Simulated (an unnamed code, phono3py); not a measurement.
# Te2Mo (P6_3/mmc): thermal conductivity with phono3py, part 4 of 6

Aim: with force constants in hand, see how mesh, solver, isotopes and boundaries change the conductivity of Te2Mo.

The unnamed code and phono3py 4.10.0; DFT PBE, scalar-relativistic, plane waves, PAW (the session's first sound run).

So far, κ at 300 K (W/m/K): step 3 (relaxation-time solution) 21.6; step 12 (q-mesh of the transport sums 29×29×7) 23.6; step 14 (boundary mean free path 0.1 micrometre) 8.45; step 15 (boundary mean free path 0.3 micrometre) 13.0; step 16 (solver LBTE) 23.9.

### 17. Adding coherences, third order supercell 4×4×1, supercell 4×4×1

Level of this step: DFT PBE, scalar-relativistic, plane waves, PAW; phono3py on the unnamed code's force constants (phono3py).

Close branches can carry heat by tunnelling between them, which the particle picture leaves out.

The input, phono3py.yaml:

```yaml
phono3py:
  version: "4.10.0"
  frequency_unit_conversion_factor: 15.633302
  symmetry_tolerance: 1.00000e-05

physical_unit:
  atomic_mass: "AMU"
  length: "angstrom"

space_group:
  type: "P6_3/mmc"
  number: 194
  Hall_symbol: "-P 6c 2c"

primitive_matrix:
- [  1.000000000000000,  0.000000000000000,  0.000000000000000 ]
- [  0.000000000000000,  1.000000000000000,  0.000000000000000 ]
- [  0.000000000000000,  0.000000000000000,  1.000000000000000 ]

supercell_matrix:
- [   4,   0,   0 ]
- [   0,   4,   0 ]
- [   0,   0,   1 ]

# [primitive_cell block left out]
unit_cell:
  lattice:
  - [     3.556648989901349,     0.000000000028868,     0.000000000000000 ] # a
  - [    -1.778324494975674,     3.080148377584398,     0.000000000000000 ] # b
  - [     0.000000000000000,     0.000000000000000,    15.341974661600000 ] # c
  points:
  - symbol: Te # 1
    coordinates: [  0.333333333333333,  0.666666666666667,  0.632146361100000 ]
    mass: 127.600000
    reduced_to: 1
  - symbol: Te # 2
    coordinates: [  0.666666666666667,  0.333333333333333,  0.132146361100000 ]
    mass: 127.600000
    reduced_to: 2
  - symbol: Te # 3
    coordinates: [  0.333333333333333,  0.666666666666667,  0.867853638900000 ]
    mass: 127.600000
    reduced_to: 3
  - symbol: Te # 4
    coordinates: [  0.666666666666667,  0.333333333333333,  0.367853638900000 ]
    mass: 127.600000
    reduced_to: 4
  - symbol: Mo # 5
    coordinates: [  0.333333333333333,  0.666666666666667,  0.250000000000000 ]
    mass: 95.950000
    reduced_to: 5
  - symbol: Mo # 6
    coordinates: [  0.666666666666667,  0.333333333333333,  0.750000000000000 ]
    mass: 95.950000
    reduced_to: 6

# [supercell block left out]
phonon_supercell_matrix:
- [   4,   0,   0 ]
- [   0,   4,   0 ]
- [   0,   0,   1 ]

# [phonon_primitive_cell block left out]
# [phonon_supercell block left out]
nac:
  born_effective_charge:
  - # 1 (Te)
    - [  1.593766781241080,  0.000000000000000,  0.000000000000000 ]
    - [  0.000000000000000,  1.593766781241080,  0.000000000000000 ]
    - [  0.000000000000000,  0.000000000000000,  0.495412157927283 ]
  - # 2 (Te)
    - [  1.593766781241080,  0.000000000000000,  0.000000000000000 ]
    - [  0.000000000000000,  1.593766781241080,  0.000000000000000 ]
    - [  0.000000000000000,  0.000000000000000,  0.495412157927283 ]
  - # 3 (Te)
    - [  1.593766781241080,  0.000000000000000,  0.000000000000000 ]
    - [  0.000000000000000,  1.593766781241080,  0.000000000000000 ]
    - [  0.000000000000000,  0.000000000000000,  0.495412157927283 ]
  - # 4 (Te)
    - [  1.593766781241080,  0.000000000000000,  0.000000000000000 ]
    - [  0.000000000000000,  1.593766781241080,  0.000000000000000 ]
    - [  0.000000000000000,  0.000000000000000,  0.495412157927283 ]
  - # 5 (Mo)
    - [ -3.187533562482160,  0.000000000000000,  0.000000000000000 ]
    - [  0.000000000000000, -3.187533562482161,  0.000000000000000 ]
    - [  0.000000000000000,  0.000000000000000, -0.990824315854567 ]
  - # 6 (Mo)
    - [ -3.187533562482161,  0.000000000000000,  0.000000000000000 ]
    - [  0.000000000000000, -3.187533562482160,  0.000000000000000 ]
    - [  0.000000000000000,  0.000000000000000, -0.990824315854567 ]
  dielectric_constant:
    - [ 18.296303309025134, -0.000000000000002,  0.000000000000000 ]
    - [ -0.000000000000002, 18.296303309025134,  0.000000000000000 ]
    - [  0.000000000000000,  0.000000000000000,  6.338478002222574 ]
  unit_conversion_factor: 14.399645
```

On the command line:

```console
> phono3py phono3py.yaml --mesh 17 17 3 --br --isotope --tt smm19 --ts 100 150 200 300 400 500 600 800
```

Output:

```text
[banner, memory and clock lines left out]
Rust backend (phonors) using rayon (8 threads).
Running in phono3py.load mode.
Spglib version 2.8.0
----------------------------- General settings -----------------------------
Run mode: conductivity-RTA
HDF5 data compression filter: gzip
Crystal structure was read from "phono3py.yaml".
Supercell (dim): [4 4 1]
Phonon supercell (dim-fc2): [4 4 1]
Primitive matrix:
  [1. 0. 0.]
  [0. 1. 0.]
  [0. 0. 1.]
Spacegroup: P6_3/mmc (194)
Use -v option to watch primitive cell, unit cell, and supercell structures.
NAC parameters were read from "phono3py.yaml".
fc3 was read from "fc3.hdf5".
fc2 was read from "fc2.hdf5".
----------------------------- Force constants ------------------------------
Max drift of fc3: -0.00000400 (yyy) -0.00000400 (yyy) -0.00000400 (yyy)
Max drift of fc2: -0.00000500 (xx) -0.00000500 (xx)
--------------------------- Calculation settings ---------------------------
Non-analytical term correction (NAC): True
NAC unit conversion factor:  14.39964
BZ integration: Tetrahedron-method
Temperature:  100.0  150.0  200.0  300.0  400.0 ... 800.0
Cutoff frequency: 0.01
Mesh sampling: [ 17 17 3 ]
Generating grid system ... [ 17 17 3 ]
fc3-r2q-transformation over three atoms: True
Optional transport type: SMM19
--------------------------- Phonon calculations ----------------------------
  PRB 50, 13035(R) (1994), PRB 55, 10355 (1997)
  G-cutoff distance: 0.75, Number of G-points: 305, Lambda: 0.30
Running harmonic phonon calculations...
-------------------- Lattice thermal conductivity (RTA) --------------------
Running heat capacity calculations...
Running velocity calculations...
Running isotope scattering calculations with tetrahedron method...
======================= Grid point 0 (1/66) =======================
q-point: ( 0.00  0.00  0.00)
Boundary mean free path (millimeter): 1000.000
Mass variance parameters: 2.84e-04 2.84e-04 2.84e-04 2.84e-04 5.98e-04 5.98e-04
Number of triplets: 66
Frequency     group velocity (x, y, z)     |gv|
  -0.002   (   0.000    0.000    0.000)    0.000
  -0.002   (   0.000    0.000    0.000)    0.000
  -0.001   (   0.000    0.000    0.000)    0.000
   0.318   (   0.000    0.000    0.000)    0.000
   0.318   (   0.000    0.000    0.000)    0.000
   0.328   (   0.000    0.000    0.000)    0.000
   3.416   (   0.000    0.000    0.000)    0.000
   3.416   (   0.000    0.000    0.000)    0.000
   3.425   (   0.000    0.000    0.000)    0.000
   3.425   (   0.000    0.000    0.000)    0.000
   5.028   (   0.000    0.000    0.000)    0.000
   5.030   (   0.000    0.000    0.000)    0.000
   6.869   (   0.000    0.000    0.000)    0.000
   6.869   (   0.000    0.000    0.000)    0.000
   6.872   (   0.000    0.000    0.000)    0.000
   6.872   (   0.000    0.000    0.000)    0.000
[...]
======================= Grid point 1 (2/66) =======================
q-point: ( 0.06  0.00  0.00)
Boundary mean free path (millimeter): 1000.000
Mass variance parameters: 2.84e-04 2.84e-04 2.84e-04 2.84e-04 5.98e-04 5.98e-04
Number of triplets: 162
Frequency     group velocity (x, y, z)     |gv|
[...]
[63 grid points left out]
======================= Grid point 400 (66/66) =======================
q-point: ( 0.35  0.29  0.33)
Boundary mean free path (millimeter): 1000.000
Mass variance parameters: 2.84e-04 2.84e-04 2.84e-04 2.84e-04 5.98e-04 5.98e-04
Number of triplets: 234
Frequency     group velocity (x, y, z)     |gv|
[...]
4.390   (   1.379   -2.389    0.055)    2.759
   4.391   (   1.406   -2.436    0.005)    2.812
   6.460   (   0.555   -0.960    0.019)    1.109
   6.461   (   0.575   -0.995   -0.021)    1.149
   7.282   (   0.590   -1.022   -0.001)    1.181
   7.282   (   0.588   -1.018    0.003)    1.176
   7.371   (  -0.655    1.134    0.177)    1.322
   7.375   (  -0.659    1.141   -0.177)    1.329
=================== End of collection of collisions ===================
----------- Thermal conductivity (W/m-k) with tetrahedron method -----------
#          T(K)        xx         yy         zz         yz         xz         xy
K_intra   100.0     100.766    100.766      2.238      0.000      0.000     -0.000
K_intra   150.0      64.888     64.888      1.474      0.000      0.000     -0.000
K_intra   200.0      48.200     48.200      1.101      0.000      0.000     -0.000
K_intra   300.0      32.078     32.078      0.733      0.000      0.000     -0.000
K_intra   400.0      24.126     24.126      0.550      0.000      0.000     -0.000
K_intra   500.0      19.359     19.359      0.440      0.000      0.000     -0.000
K_intra   600.0      16.175     16.175      0.367      0.000      0.000     -0.000
K_intra   800.0      12.180     12.180      0.276      0.000      0.000     -0.000

K_inter   100.0       0.006      0.006      0.003      0.000     -0.000     -0.000
K_inter   150.0       0.010      0.010      0.005      0.000     -0.000     -0.000
K_inter   200.0       0.012      0.012      0.006      0.000      0.000     -0.000
K_inter   300.0       0.016      0.016      0.008      0.000      0.000     -0.000
K_inter   400.0       0.019      0.019      0.009      0.000      0.000     -0.000
K_inter   500.0       0.021      0.021      0.011      0.000      0.000     -0.000
K_inter   600.0       0.023      0.023      0.013      0.000      0.000     -0.000
K_inter   800.0       0.027      0.027      0.016      0.000      0.000     -0.000

K_TOT     100.0     100.773    100.773      2.242      0.000      0.000     -0.000
K_TOT     150.0      64.897     64.897      1.478      0.000      0.000     -0.000
K_TOT     200.0      48.212     48.212      1.107      0.000      0.000     -0.000
K_TOT     300.0      32.094     32.094      0.740      0.000      0.000     -0.000
K_TOT     400.0      24.145     24.145      0.559      0.000      0.000     -0.000
K_TOT     500.0      19.380     19.380      0.451      0.000      0.000     -0.000
K_TOT     600.0      16.198     16.198      0.380      0.000      0.000     -0.000
K_TOT     800.0      12.207     12.207      0.292      0.000      0.000     -0.000

Thermal conductivity related properties were written into
"kappa-m17173.hdf5".
Summary of calculation was written in "phono3py.yaml".
```

The job ended after 14 s (8 threads of Intel Xeon at 2.70GHz, shared host; peak memory 0.11 GiB; 1.7 min of CPU time).

Numbers from this step:

| Quantity | Value |
| --- | --- |
| κ at 300 K | 21.64 W/m/K |
| κ xx, yy, zz at 300 K | 32.09, 32.09, 0.7404 W/m/K |

W/m/K. Kappa, by row:

```csv
T (K),xx,yy,zz,yz,xz,xy,intra mean,inter mean
100,100.8,100.8,2.242,0,0,0,67.92,0.0053
150,64.9,64.9,1.478,0,0,0,43.75,0.008042
200,48.21,48.21,1.107,0,0,0,32.5,0.01005
300,32.09,32.09,0.7404,0,0,0,21.63,0.01307
400,24.14,24.14,0.5591,0,0,0,16.27,0.01551
500,19.38,19.38,0.4511,0,0,0,13.05,0.01765
600,16.2,16.2,0.3797,0,0,0,10.91,0.0196
800,12.21,12.21,0.2915,0,0,0,8.212,0.02316
```

κ at 300 K goes from 21.6 in the base run to 21.6 W/(m K).

### 18. Gaussian smearing, third order supercell 4×4×1, supercell 4×4×1

A Gaussian replaces the tetrahedron method for energy conservation; its width must match the mesh.

phono3py.yaml is that of step 17.

On the command line:

```console
> phono3py phono3py.yaml --mesh 17 17 3 --br --isotope --sigma 0.03 --ts 100 300 600
```

Output:

```text
[banner, memory and clock lines left out]
Rust backend (phonors) using rayon (8 threads).
Running in phono3py.load mode.
Spglib version 2.8.0
----------------------------- General settings -----------------------------
Run mode: conductivity-RTA
HDF5 data compression filter: gzip
Crystal structure was read from "phono3py.yaml".
Supercell (dim): [4 4 1]
Phonon supercell (dim-fc2): [4 4 1]
Primitive matrix:
  [1. 0. 0.]
  [0. 1. 0.]
  [0. 0. 1.]
Spacegroup: P6_3/mmc (194)
Use -v option to watch primitive cell, unit cell, and supercell structures.
NAC parameters were read from "phono3py.yaml".
fc3 was read from "fc3.hdf5".
fc2 was read from "fc2.hdf5".
----------------------------- Force constants ------------------------------
Max drift of fc3: -0.00000400 (yyy) -0.00000400 (yyy) -0.00000400 (yyy)
Max drift of fc2: -0.00000500 (xx) -0.00000500 (xx)
--------------------------- Calculation settings ---------------------------
Non-analytical term correction (NAC): True
NAC unit conversion factor:  14.39964
BZ integration: Smearing=0.03
Temperature:  100.0  300.0  600.0
Cutoff frequency: 0.01
Mesh sampling: [ 17 17 3 ]
Generating grid system ... [ 17 17 3 ]
fc3-r2q-transformation over three atoms: True
--------------------------- Phonon calculations ----------------------------
  PRB 50, 13035(R) (1994), PRB 55, 10355 (1997)
  G-cutoff distance: 0.75, Number of G-points: 305, Lambda: 0.30
Running harmonic phonon calculations...
-------------------- Lattice thermal conductivity (RTA) --------------------
Running heat capacity calculations...
Running velocity calculations...
Running isotope scattering calculations sigma=0.03...
======================= Grid point 0 (1/66) =======================
q-point: ( 0.00  0.00  0.00)
Boundary mean free path (millimeter): 1000.000
Mass variance parameters: 2.84e-04 2.84e-04 2.84e-04 2.84e-04 5.98e-04 5.98e-04
Number of triplets: 66
Frequency     group velocity (x, y, z)     |gv|
  -0.002   (   0.000    0.000    0.000)    0.000
  -0.002   (   0.000    0.000    0.000)    0.000
  -0.001   (   0.000    0.000    0.000)    0.000
   0.318   (   0.000    0.000    0.000)    0.000
   0.318   (   0.000    0.000    0.000)    0.000
   0.328   (   0.000    0.000    0.000)    0.000
   3.416   (   0.000    0.000    0.000)    0.000
   3.416   (   0.000    0.000    0.000)    0.000
   3.425   (   0.000    0.000    0.000)    0.000
   3.425   (   0.000    0.000    0.000)    0.000
   5.028   (   0.000    0.000    0.000)    0.000
   5.030   (   0.000    0.000    0.000)    0.000
   6.869   (   0.000    0.000    0.000)    0.000
   6.869   (   0.000    0.000    0.000)    0.000
   6.872   (   0.000    0.000    0.000)    0.000
   6.872   (   0.000    0.000    0.000)    0.000
[...]
======================= Grid point 1 (2/66) =======================
q-point: ( 0.06  0.00  0.00)
Boundary mean free path (millimeter): 1000.000
Mass variance parameters: 2.84e-04 2.84e-04 2.84e-04 2.84e-04 5.98e-04 5.98e-04
Number of triplets: 162
Frequency     group velocity (x, y, z)     |gv|
[...]
[63 grid points left out]
======================= Grid point 400 (66/66) =======================
q-point: ( 0.35  0.29  0.33)
Boundary mean free path (millimeter): 1000.000
Mass variance parameters: 2.84e-04 2.84e-04 2.84e-04 2.84e-04 5.98e-04 5.98e-04
Number of triplets: 234
Frequency     group velocity (x, y, z)     |gv|
[...]
4.390   (   1.379   -2.389    0.055)    2.759
   4.391   (   1.406   -2.436    0.005)    2.812
   6.460   (   0.555   -0.960    0.019)    1.109
   6.461   (   0.575   -0.995   -0.021)    1.149
   7.282   (   0.590   -1.022   -0.001)    1.181
   7.282   (   0.588   -1.018    0.003)    1.176
   7.371   (  -0.655    1.134    0.177)    1.322
   7.375   (  -0.659    1.141   -0.177)    1.329
=================== End of collection of collisions ===================
----------- Thermal conductivity (W/m-k) for sigma=0.03 -----------
#  T(K)        xx         yy         zz         yz         xz         xy
  100.0      99.592     99.592      1.514     -0.000     -0.000     -0.000
  300.0      32.927     32.927      0.499     -0.000     -0.000     -0.000
  600.0      16.769     16.769      0.251     -0.000     -0.000     -0.000

Thermal conductivity related properties and sigma 0.03
were written into "kappa-m17173-s0.03.hdf5".
Summary of calculation was written in "phono3py.yaml".
```

Elapsed: 18 s, on 8 threads; peak memory 0.1 GiB; 2.2 min of CPU time.

This step gave:

```
κ at 300 K            : 22.12 W/m/K
κ xx, yy, zz at 300 K : 32.93, 32.93, 0.4987 W/m/K
```

W/m/K. Kappa, by row:

```csv
T (K),xx,yy,zz,yz,xz,xy
100,99.59,99.59,1.514,0,0,0
300,32.93,32.93,0.4987,0,0,0
600,16.77,16.77,0.2506,0,0,0
```

With a width of 0.03 THz κ at 300 K is 22.1 W/(m K), +2.3 % from the tetrahedron value.

For the κ at 300 K, step 3 gave 21.6 W/m/K; this run, with delta function Gaussian and sigma 0.03 THz, gives 22.1 W/m/K (+2 %).

### 19. Gaussian smearing, third order supercell 4×4×1, supercell 4×4×1 (run 2)

A Gaussian replaces the tetrahedron method for energy conservation; its width must match the mesh.

phono3py.yaml is that of step 18.

On the command line:

```console
> phono3py phono3py.yaml --mesh 17 17 3 --br --isotope --sigma 0.05 --ts 100 300 600
```

Output:

```text
[banner, memory and clock lines left out]
Rust backend (phonors) using rayon (8 threads).
Running in phono3py.load mode.
Spglib version 2.8.0
----------------------------- General settings -----------------------------
Run mode: conductivity-RTA
HDF5 data compression filter: gzip
Crystal structure was read from "phono3py.yaml".
Supercell (dim): [4 4 1]
Phonon supercell (dim-fc2): [4 4 1]
Primitive matrix:
  [1. 0. 0.]
  [0. 1. 0.]
  [0. 0. 1.]
Spacegroup: P6_3/mmc (194)
Use -v option to watch primitive cell, unit cell, and supercell structures.
[...]
7.371   (  -0.655    1.134    0.177)    1.322
   7.375   (  -0.659    1.141   -0.177)    1.329
=================== End of collection of collisions ===================
----------- Thermal conductivity (W/m-k) for sigma=0.05 -----------
#  T(K)        xx         yy         zz         yz         xz         xy
  100.0      97.745     97.745      1.354     -0.000     -0.000     -0.000
  300.0      31.744     31.744      0.444     -0.000     -0.000     -0.000
  600.0      16.083     16.083      0.223     -0.000     -0.000     -0.000

Thermal conductivity related properties and sigma 0.05
were written into "kappa-m17173-s0.05.hdf5".
Summary of calculation was written in "phono3py.yaml".
```

The job ended after 15 s (8 threads; peak memory 0.1 GiB).

Numbers from this step:

| Item | Value |
| --- | --- |
| κ at 300 K | 21.31 W/m/K |
| κ xx, yy, zz at 300 K | 31.74, 31.74, 0.4444 W/m/K |

With a width of 0.05 THz κ at 300 K is 21.3 W/(m K), -1.5 % from the tetrahedron value.

For the κ at 300 K, step 18 gave 22.1 W/m/K; this run, with sigma 0.05 THz, gives 21.3 W/m/K (-4 %).

### 20. Two-phonon phase space, third order supercell 4×4×1, supercell 4×4×1

The two-phonon density of states counts the channels open to a mode, without matrix elements.

phono3py.yaml is that of step 19.

On the command line:

```console
> phono3py phono3py.yaml --mesh 23 23 5 --jdos --gp 0 --num-freq-points 80
```

Output:

```text
[banner, memory and clock lines left out]
Rust backend (phonors) using rayon (8 threads).
Running in phono3py.load mode.
Spglib version 2.8.0
----------------------------- General settings -----------------------------
Run mode: jdos
HDF5 data compression filter: gzip
Crystal structure was read from "phono3py.yaml".
Supercell (dim): [4 4 1]
Phonon supercell (dim-fc2): [4 4 1]
Primitive matrix:
  [1. 0. 0.]
  [0. 1. 0.]
  [0. 0. 1.]
Spacegroup: P6_3/mmc (194)
Use -v option to watch primitive cell, unit cell, and supercell structures.
NAC parameters were read from "phono3py.yaml".
fc3 was read from "fc3.hdf5".
fc2 was read from "fc2.hdf5".
----------------------------- Force constants ------------------------------
Max drift of fc3: -0.00000400 (yyy) -0.00000400 (yyy) -0.00000400 (yyy)
Max drift of fc2: -0.00000500 (xx) -0.00000500 (xx)
--------------------------- Calculation settings ---------------------------
Non-analytical term correction (NAC): True
NAC unit conversion factor:  14.39964
BZ integration: Tetrahedron-method
Cutoff frequency: 0.01
Number of frequency sampling points: 80
Mesh sampling: [ 23 23 5 ]
Generating grid system ... [ 23 23 5 ]
  PRB 50, 13035(R) (1994), PRB 55, 10355 (1997)
  G-cutoff distance: 0.75, Number of G-points: 305, Lambda: 0.30
--------------------------------- Joint DOS ---------------------------------
Running harmonic phonon calculations...
======================= Grid point 0 (1/1) =======================
q-point: ( 0.00  0.00  0.00)
Number of triplets: 168
Frequency
  -0.002
  -0.002
  -0.001
   0.318
   0.318
   0.328
   3.416
   3.416
   3.425
   3.425
   5.028
   5.030
   6.869
   6.869
   6.872
   6.872
   8.429
   8.497
Tetrahedron method is used.
Calculations at 80 frequency points are divided into 8 batches.
1/8: [ 1  2  3  4  5  6  7  8  9 10]
2/8: [11 12 13 14 15 16 17 18 19 20]
3/8: [21 22 23 24 25 26 27 28 29 30]
4/8: [31 32 33 34 35 36 37 38 39 40]
5/8: [41 42 43 44 45 46 47 48 49 50]
6/8: [51 52 53 54 55 56 57 58 59 60]
7/8: [61 62 63 64 65 66 67 68 69 70]
8/8: [71 72 73 74 75 76 77 78 79 80]
JDOS is written into "jdos-m23235-g0.dat".
```

Run time: 1.7 s. Hardware: 8 threads; peak memory 0.13 GiB; 3.5 s of CPU time.

The joint density of states at Gamma by frequency; read off at these points:

```csv
frequency (THz),absorption class (1/THz),decay class (1/THz)
0.00,0,0
0.22,124,0.0205
0.43,65.7,0.205
0.86,82.0,1.08
1.30,39.1,1.46
1.95,33.7,2.02
2.38,73.0,2.45
2.81,57.3,2.95
3.24,62.0,3.60
3.68,28.8,5.42
4.11,31.5,9.60
4.32,59.4,11.8
4.54,43.4,15.1
4.97,28.7,23.7
5.62,13.8,18.9
6.05,9.80,33.1
6.49,7.51,29.1
6.92,2.78,55.2
7.35,2.11,45.9
7.78,1.60,11.4
8.22,0.523,24.6
8.86,0,53.3
9.30,0,33.6
9.73,0,54.5
10.16,0,19.7
10.59,0,60.2
11.03,0,41.0
11.46,0,55.9
12.11,0,51.1
12.54,0,3.17
12.97,0,4.86
13.41,0,5.36
13.84,0,89.2
14.27,0,12.7
14.70,0,24.0
15.14,0,10.3
15.78,0,1.26
16.22,0,1.03
16.65,0,0.818
17.08,0,0
```

Distinct peaks of the joint density of states at Gamma (absorption class) stand at 0.22, 0.86, 2.38, 3.24 and 4.32 THz; the one at 0.22 THz is strongest.

(Continued in part 5 of 6.)

[Logs are printed without paths, hosts, clocks, repeated set-up lines and the standing remarks that a program may print on its own settings, such as how far it seeks lower states.]

[Hosts, paths, dates, database ids (printed as entryN), source tags and the programs' standing remarks are cut or masked in the printed files.]

[A step with changed settings may run another functional than the one named; its input shows which.]

[Pressures of single members of a volume series are the stress at the run's cutoff; with an incomplete basis they can lie off −dE/dV of the same runs, and they are not shown converged.]
